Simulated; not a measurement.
```xyz
4
Lattice="3.107 0.000 0.000 -1.553 2.690 0.000 0.000 0.000 4.978" Properties=species:S:1:pos:R:3 pbc="T T T" subject="AlN (P6_3mc): relaxation for a chemical potential" method="plane-wave PAW DFT, r2SCAN; relaxation of a reference phase for chemical potentials; PAW set soft_1" program="unnamed code" settings="cutoff 500 eV, 10×10×6 k-mesh, smearing width 0.01 eV, PAW set soft 1" cost="1 run, 6.4 s in all on 4 threads of Arm Neoverse V1, shared host (the runs of this entry)" formation_energy_from_al_fcc_and_n_n2_molecule="-1.627 eV/atom" volume_per_atom_start_and_end="10.63 and 10.40 Å³" cell_vectors_at_the_end_lengths="3.107, 3.107, 4.978 Å"
Al    1.553    0.897    2.485
Al    0.000    1.794    4.974
N     1.553    0.897    4.385
N     0.000    1.794    1.896
```

[Logs are printed without paths, hosts, clocks, repeated set-up lines and the standing remarks that a program may print on its own settings, such as how far it seeks lower states.]

[Hosts, paths, dates, database ids (printed as entryN), source tags and the programs' standing remarks are cut or masked in the printed files.]
